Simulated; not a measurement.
# TiGa (P4/mmm): coupling and resistivity against added charge, part 2 of 2

How do λ and ρ of TiGa (P4/mmm) move with the band filling? The first relaxation steps of the session are not shown, so no cell shown is the starting entry, unless a step says so.

DFT PBEsol, scalar-relativistic, plane waves, PAW; PAW set soft_1.

So far, coupling constant λ: step 3 (resistivity: q 3×3×2, k 9×9×6, scattering 12×12×8) 0.338; step 4 (added electrons per cell -0.2) 0.364; step 5 (added electrons per cell 0.2) 0.356; step 6 (added electrons per cell -0.4) 0.370. Also resistivity at 300 K (μΩ cm): step 3 21; step 4 26.0; step 5 17.4; step 6 28.4. The relaxed cell has a = 2.773, c = 3.928 Å (conventional setting).

## Step 7: Electron–phonon run: 0.4 electrons added a cell on a uniform background

input.yaml reads:

```yaml
crystal:
  lattice:
    - [2.7728167024, 0.0, 0.0]
    - [0.0, 2.7728167024, 0.0]
    - [0.0, 0.0, 3.9276135018]
  atoms:
    - { symbol: Ti, position: [0.5, 0.5, 0.5] }
    - { symbol: Ga, position: [0.0, 0.0, 0.0] }
total_charge: -0.4
kpoints:
  mp_grid: { grid: [9, 9, 6] }
hamiltonian:
  xc: pbesol
  pseudopotentials: { kind: paw, paw: { folder: soft_1 }, xc_functional: pbe }
scf:
  occupations: { method: methfessel_paxton, width: 0.2 }
output:
  eigenvalues: true
phonons:
  method: dfpt
  qmesh: [3, 3, 2]
  temperatures: { t_max: 1000, t_step: 50 }
  qpath:
    path:
      - [[0.0, 0.0, 0.0], [0.0, 0.5, 0.0], [0.5, 0.5, 0.0], [0.0, 0.0, 0.0], [0.0, 0.0, 0.5], [0.0, 0.5, 0.5], [0.5, 0.5, 0.5], [0.0, 0.0, 0.5]]
      - [[0.0, 0.5, 0.0], [0.0, 0.5, 0.5]]
      - [[0.5, 0.5, 0.0], [0.5, 0.5, 0.5]]
    npoints: 10
  electrical_resistivity:
    mesh: [12, 12, 8]
    temperatures: [20.0, 50.0, 77.0, 100.0, 150.0, 200.0, 300.0, 400.0, 600.0, 800.0]
```

Command:

```
> dft run input.yaml --threads 4 --pin off --max-ram 12288MiB --backend cpu --events-out ev --progress --plain --runs-dir out
```

The job ended after 2.1 min (4 threads of Arm Neoverse V2, shared host; peak memory 1.8 GiB; 8 min of CPU time).

Numbers from this step:

```yaml
zero_point_energy: 0.07141 eV/cell
highest_frequency_solved_or_plainly_interpolated: 328.7 cm⁻¹
debye_temperature_second_moment: 376 K
resistivity_at_300_k: 14.58 μΩ cm, mean of the axes
coupling_constant_lambda: 0.3408
density_of_states_at_the_fermi_level: 0.5673 states/eV a spin and cell
log_mean_phonon_energy_omega_log: 19.59 meV
transport_coupling_constant_lambda_tr: 0.3381, 0.3381, 0.5005 (xx, yy, zz)
drude_plasma_energy: 5.39, 5.39, 5.1 eV (xx, yy, zz)
resistivity_times_mean_free_path: 9.514, 9.514, 10.74 × 10⁻¹⁶ Ω m² (xx, yy, zz)
second_moment_phonon_energy_omega: 23.01 meV, from the broadened α²F curve
coupling_lambda_by_branch: 0.121, 0.0349, 0.0374, 0.0606, 0.0546, 0.0326 (branches by rank of frequency)
```

Resistivity, by row:

| T (K) | ρ_xx (μΩ cm) | ρ_yy | ρ_zz | ρ by Ziman's lowest order, mean | ρ by relaxation times, mean | within 2 % of the coarser mesh |
| --- | --- | --- | --- | --- | --- | --- |
| 20 | 0.008246 | 0.008246 | 0.01104 | 0.02456 | 0.01216 | no |
| 50 | 0.3774 | 0.3774 | 0.669 | 0.7618 | 0.4881 | no |
| 77 | 1.254 | 1.254 | 2.341 | 2.159 | 1.6 | no |
| 100 | 2.248 | 2.248 | 4.183 | 3.587 | 2.837 | no |
| 150 | 4.646 | 4.646 | 8.493 | 6.846 | 5.781 | no |
| 200 | 7.023 | 7.023 | 12.71 | 10.05 | 8.685 | no |
| 300 | 11.53 | 11.53 | 20.68 | 16.21 | 14.2 | no |
| 400 | 15.87 | 15.87 | 28.25 | 22.16 | 19.49 | no |
| 600 | 24.4 | 24.4 | 42.57 | 33.75 | 29.75 | no |
| 800 | 33 | 33 | 56.07 | 45.16 | 39.84 | no |

By its own test the run is not converged in the mesh. λ = 0.341 and 14.6 μΩ cm at 300 K, against 0.338 and 21 in the neutral cell (+0.8 % and -30.6 %). The run's own test puts 49 % between its two finest meshes on the component of the resistivity at 300 K that moves most, more than that change; on the next coarser mesh the mean ρ changes by -11.8 % between the two runs, against -30.6 % on the finest. By the run's own test λ moves by 9 % between its two finest scattering meshes.

## Step 8: Coupling and resistivity: 0.1 holes added a cell on a uniform background

input.yaml, as its differences from that of step 7:

```diff
@@ -8,3 +8,3 @@
     - { symbol: Ga, position: [0.0, 0.0, 0.0] }
-total_charge: -0.4
+total_charge: 0.1
 kpoints:
```

Wall time 1.9 min (4 threads); peak memory 1.6 GiB.

This step gave:

```yaml
zero_point_energy: 0.07157 eV/cell
highest_frequency_solved_or_plainly_interpolated: 319.3 cm⁻¹
debye_temperature_second_moment: 375 K
resistivity_at_300_k: 23.13 μΩ cm, mean of the axes
coupling_constant_lambda: 0.3385
density_of_states_at_the_fermi_level: 0.7179 states/eV a spin and cell
log_mean_phonon_energy_omega_log: 20.01 meV
transport_coupling_constant_lambda_tr: 0.3309, 0.3309, 0.6068 (xx, yy, zz)
drude_plasma_energy: 5.062, 5.062, 3.738 eV (xx, yy, zz)
resistivity_times_mean_free_path: 8.612, 8.612, 14.97 × 10⁻¹⁶ Ω m² (xx, yy, zz)
second_moment_phonon_energy_omega: 23.61 meV, from the broadened α²F curve
coupling_lambda_by_branch: 0.112, 0.0333, 0.0358, 0.0657, 0.0565, 0.0354 (branches by rank of frequency)
```

Resistivity, by row:

| T (K) | ρ_xx (μΩ cm) | ρ_yy | ρ_zz | ρ by Ziman's lowest order, mean | ρ by relaxation times, mean | within 2 % of the coarser mesh |
| --- | --- | --- | --- | --- | --- | --- |
| 20 | 0.007981 | 0.007981 | 0.0204 | 0.04761 | 0.01603 | no |
| 50 | 0.3849 | 0.3849 | 1.28 | 1.286 | 0.6557 | no |
| 77 | 1.362 | 1.362 | 4.565 | 3.511 | 2.179 | no |
| 100 | 2.529 | 2.529 | 8.285 | 5.796 | 3.923 | no |
| 150 | 5.424 | 5.424 | 17.08 | 11.04 | 8.129 | no |
| 200 | 8.317 | 8.317 | 25.64 | 16.2 | 12.29 | no |
| 300 | 13.8 | 13.8 | 41.78 | 26.15 | 20.18 | no |
| 400 | 19.05 | 19.05 | 57.13 | 35.75 | 27.72 | no |
| 600 | 29.24 | 29.24 | 86.24 | 54.23 | 42.24 | no |
| 800 | 39.22 | 39.22 | 113 | 71.75 | 56.15 | no |

By its own test the run is not converged in the mesh. λ = 0.339 and 23.1 μΩ cm at 300 K, against 0.338 and 21 in the neutral cell (+0.1 % and +10.1 %). The run's own test puts 11 % between its two finest meshes on the component of the resistivity at 300 K that moves most, more than that change; on the next coarser mesh the mean ρ changes by +7.2 % between the two runs, against +10.1 % on the finest. By the run's own test λ moves by 10 % between its two finest scattering meshes.

## Step 9: Electron–phonon run: 0.1 electrons added a cell on a uniform background

input.yaml, as its differences from that of step 8:

```diff
@@ -8,3 +8,3 @@
     - { symbol: Ga, position: [0.0, 0.0, 0.0] }
-total_charge: 0.1
+total_charge: -0.1
 kpoints:
```

Wall time 2.1 min (4 threads); peak memory 1.8 GiB; 7.9 min of CPU time.

This step gave:

```yaml
zero_point_energy: 0.07231 eV/cell
highest_frequency_solved_or_plainly_interpolated: 317 cm⁻¹
debye_temperature_second_moment: 379 K
resistivity_at_300_k: 18.83 μΩ cm, mean of the axes
coupling_constant_lambda: 0.3568
density_of_states_at_the_fermi_level: 0.6337 states/eV a spin and cell
log_mean_phonon_energy_omega_log: 19.1 meV
transport_coupling_constant_lambda_tr: 0.3205, 0.3205, 0.6371 (xx, yy, zz)
drude_plasma_energy: 5.385, 5.385, 4.265 eV (xx, yy, zz)
resistivity_times_mean_free_path: 8.582, 8.582, 12.82 × 10⁻¹⁶ Ω m² (xx, yy, zz)
second_moment_phonon_energy_omega: 22.94 meV, from the broadened α²F curve
coupling_lambda_by_branch: 0.139, 0.0295, 0.0362, 0.0647, 0.0547, 0.033 (branches by rank of frequency)
```

Eliashberg function α²F against phonon energy; read off at these points:

| phonon energy (meV) | α²F | α²F tr |
| --- | --- | --- |
| 2.0 | 0 | 0 |
| 3.0 | 1.8e-4 | 1.0e-4 |
| 4.0 | 6.9e-4 | 4.0e-4 |
| 5.0 | 0.00172 | 8.1e-4 |
| 6.0 | 0.00325 | 0.00187 |
| 7.0 | 0.00464 | 0.00337 |
| 8.0 | 0.00658 | 0.00556 |
| 9.0 | 0.0442 | 0.0582 |
| 10.0 | 0.110 | 0.152 |
| 10.4 | 0.128 | 0.177 |
| 11.0 | 0.122 | 0.169 |
| 12.0 | 0.0976 | 0.132 |
| 13.0 | 0.0941 | 0.122 |
| 14.0 | 0.0871 | 0.106 |
| 15.0 | 0.0878 | 0.101 |
| 16.0 | 0.0970 | 0.107 |
| 17.0 | 0.100 | 0.116 |
| 18.0 | 0.102 | 0.120 |
| 19.0 | 0.151 | 0.166 |
| 19.4 | 0.192 | 0.201 |
| 20.0 | 0.173 | 0.181 |
| 21.0 | 0.133 | 0.140 |
| 22.0 | 0.135 | 0.172 |
| 23.0 | 0.131 | 0.167 |
| 24.0 | 0.0792 | 0.0938 |
| 25.0 | 0.0893 | 0.109 |
| 26.0 | 0.107 | 0.131 |
| 27.0 | 0.128 | 0.159 |
| 28.0 | 0.190 | 0.240 |
| 28.8 | 0.203 | 0.253 |
| 29.0 | 0.193 | 0.239 |
| 30.0 | 0.132 | 0.157 |
| 31.0 | 0.141 | 0.169 |
| 32.0 | 0.177 | 0.203 |
| 33.0 | 0.236 | 0.261 |
| 33.3 | 0.275 | 0.306 |
| 34.0 | 0.174 | 0.198 |
| 35.0 | 0.136 | 0.145 |
| 36.0 | 0.135 | 0.140 |
| 37.0 | 0.110 | 0.120 |
| 38.0 | 0.0408 | 0.0431 |
| 39.0 | 0.0205 | 0.0206 |
| 40.0 | 0.0097 | 0.0088 |

Resistivity, by row:

| T (K) | ρ_xx (μΩ cm) | ρ_yy | ρ_zz | ρ by Ziman's lowest order, mean | ρ by relaxation times, mean | within 2 % of the coarser mesh |
| --- | --- | --- | --- | --- | --- | --- |
| 20 | 0.006401 | 0.006401 | 0.01586 | 0.05128 | 0.01347 | no |
| 50 | 0.3227 | 0.3227 | 1.015 | 1.162 | 0.545 | no |
| 77 | 1.141 | 1.141 | 3.642 | 3.048 | 1.82 | no |
| 100 | 2.113 | 2.113 | 6.594 | 4.946 | 3.266 | no |
| 150 | 4.533 | 4.533 | 13.53 | 9.278 | 6.741 | no |
| 200 | 6.971 | 6.971 | 20.31 | 13.56 | 10.2 | no |
| 300 | 11.65 | 11.65 | 33.18 | 21.86 | 16.82 | no |
| 400 | 16.18 | 16.18 | 45.44 | 29.89 | 23.21 | no |
| 600 | 25.15 | 25.15 | 68.48 | 45.35 | 35.62 | no |
| 800 | 34.18 | 34.18 | 89.47 | 60.11 | 47.64 | no |

By its own test the run is not converged in the mesh. λ = 0.357 and 18.8 μΩ cm at 300 K, against 0.338 and 21 in the neutral cell (+5.6 % and -10.3 %). By the run's own test λ moves by 16 % between its two finest scattering meshes.

## Step 10: The variants together

Series, by row:

| run | change | level of theory | method | q mesh or supercell | k mesh | scattering mesh | smearing | volume (Å³/atom) | N(E_F) (states/eV/spin) | lambda | omega_log (meV) | rho 300 K (μΩ cm) | core-minutes | wall (s) |
| --- | --- | --- | --- | --- | --- | --- | --- | --- | --- | --- | --- | --- | --- | --- |
| b | - | PBEsol, scalar-relativistic, PAW; PAW set soft_1 | dfpt | 3x3x2 | 9x9x6 | 12x12x8 | methfessel_paxton 0.2 | 15.1 | 0.6579 | 0.338 | 19.68 | 21 | 7.6 | 120 |
| q+0.10 | 0.2 holes added a cell on a uniform background | PBEsol, scalar-relativistic, PAW; PAW set soft_1 | dfpt | 3x3x2 | 9x9x6 | 12x12x8 | methfessel_paxton 0.2 | 15.1 | 0.8071 | 0.3641 | 20.04 | 25.96 | 7.3 | 110 |
| q-0.10 | 0.2 electrons added a cell on a uniform background | PBEsol, scalar-relativistic, PAW; PAW set soft_1 | dfpt | 3x3x2 | 9x9x6 | 12x12x8 | methfessel_paxton 0.2 | 15.1 | 0.6189 | 0.356 | 19.21 | 17.35 | 7.9 | 120 |
| q+0.20 | 0.4 holes added a cell on a uniform background | PBEsol, scalar-relativistic, PAW; PAW set soft_1 | dfpt | 3x3x2 | 9x9x6 | 12x12x8 | methfessel_paxton 0.2 | 15.1 | 0.9142 | 0.3696 | 20.06 | 28.38 | 7.2 | 110 |
| q-0.20 | 0.4 electrons added a cell on a uniform background | PBEsol, scalar-relativistic, PAW; PAW set soft_1 | dfpt | 3x3x2 | 9x9x6 | 12x12x8 | methfessel_paxton 0.2 | 15.1 | 0.5673 | 0.3408 | 19.59 | 14.58 | 8 | 130 |
| q+0.05 | 0.1 holes added a cell on a uniform background | PBEsol, scalar-relativistic, PAW; PAW set soft_1 | dfpt | 3x3x2 | 9x9x6 | 12x12x8 | methfessel_paxton 0.2 | 15.1 | 0.7179 | 0.3385 | 20.01 | 23.13 | 7.4 | 120 |
| q-0.05 | 0.1 electrons added a cell on a uniform background | PBEsol, scalar-relativistic, PAW; PAW set soft_1 | dfpt | 3x3x2 | 9x9x6 | 12x12x8 | methfessel_paxton 0.2 | 15.1 | 0.6337 | 0.3568 | 19.1 | 18.83 | 7.9 | 120 |

## Step 11: What came out

| Item | Value |
| --- | --- |
| run | PBEsol, q 3×3×2, k 9×9×6, scattering 12×12×8 |
| coupling constant λ | 0.338 |
| log mean phonon energy ħω_log | 19.7 meV |
| states at the Fermi level | 0.658 states/eV/spin/cell |
| resistivity at 300 K | 12.4, 12.4, 38.2 μΩ cm (xx, yy, zz) |
| Drude plasma energy | 5.21, 5.21, 3.89 eV (xx, yy, zz) |
| resistivity times mean free path | 8.69, 8.69, 14.3 × 10⁻¹⁶ Ω m² (xx, yy, zz) |
| change between its two finest scattering meshes | λ 16 %, resistivity at 300 K 9 % |
| time of that run | 2 min |
| -0.4 electrons a cell: N(E_F), λ, ρ(300 K) | 0.914 states/eV a spin, 0.370, 28.4 μΩ cm |
| -0.2 electrons a cell: N(E_F), λ, ρ(300 K) | 0.807 states/eV a spin, 0.364, 26.0 μΩ cm |
| -0.1 electrons a cell: N(E_F), λ, ρ(300 K) | 0.718 states/eV a spin, 0.339, 23.1 μΩ cm |
| +0 electrons a cell: N(E_F), λ, ρ(300 K) | 0.658 states/eV a spin, 0.338, 21 μΩ cm |
| +0.1 electrons a cell: N(E_F), λ, ρ(300 K) | 0.634 states/eV a spin, 0.357, 18.8 μΩ cm |
| +0.2 electrons a cell: N(E_F), λ, ρ(300 K) | 0.619 states/eV a spin, 0.356, 17.4 μΩ cm |
| +0.4 electrons a cell: N(E_F), λ, ρ(300 K) | 0.567 states/eV a spin, 0.341, 14.6 μΩ cm |

**Reading.** Over the 7 runs that ended, ρ(300 K) of TiGa (P4/mmm) spans 14.6 to 28.4 μΩ cm and λ 0.338 to 0.370; the run with 0.4 holes added a cell on a uniform background lies farthest from the median resistivity of 21 (+35 %). The cell is held at the neutral lattice, and the background stands in for dopants, which would also scatter. The coupling is weak (λ = 0.34), so phonons raise the electrons' mass at the Fermi surface by about 34 %, if this value holds on finer meshes. At 800 K the mean free path from ρℓ/ρ falls to about 1.4 nm in the direction where it is shortest, a few atomic spacings, where real metals begin to saturate below the Boltzmann values. By the run's own test λ moves by 16 % between the two scattering meshes. Values of ρ(T) under 50 K rest on the softest modes, mostly interpolated ones, and are the least sure of the table. The high-temperature form ρ = 2π k_B T λ_tr/(ħ ε₀ ω_p²) gives 14.1 μΩ cm along x at 300 K, against 12.4 from the Boltzmann equation. Conduction is anisotropic: the resistivity differs by a factor of 3.1 between the axes. The three lowest branches give 55 % of λ. By the run's own test, which takes the component that moves most, the resistivity at 300 K moves by 9 % between its two finest scattering meshes, so it is not converged. In the run quoted no mode is imaginary at the wavevectors of the 3×3×2 mesh; wavevectors off that mesh are interpolated. Only scattering by harmonic phonons counts; impurities, grain boundaries and thermal expansion are left out. The phonon runs are not spin-polarised. The PAW files were made for PBE; under other functionals the run regenerates their frozen core.

[Logs are printed without paths, hosts, clocks, repeated set-up lines and the standing remarks that a program may print on its own settings, such as how far it seeks lower states.]

[Hosts, paths, dates, database ids (printed as entryN), source tags and the programs' standing remarks are cut or masked in the printed files.]
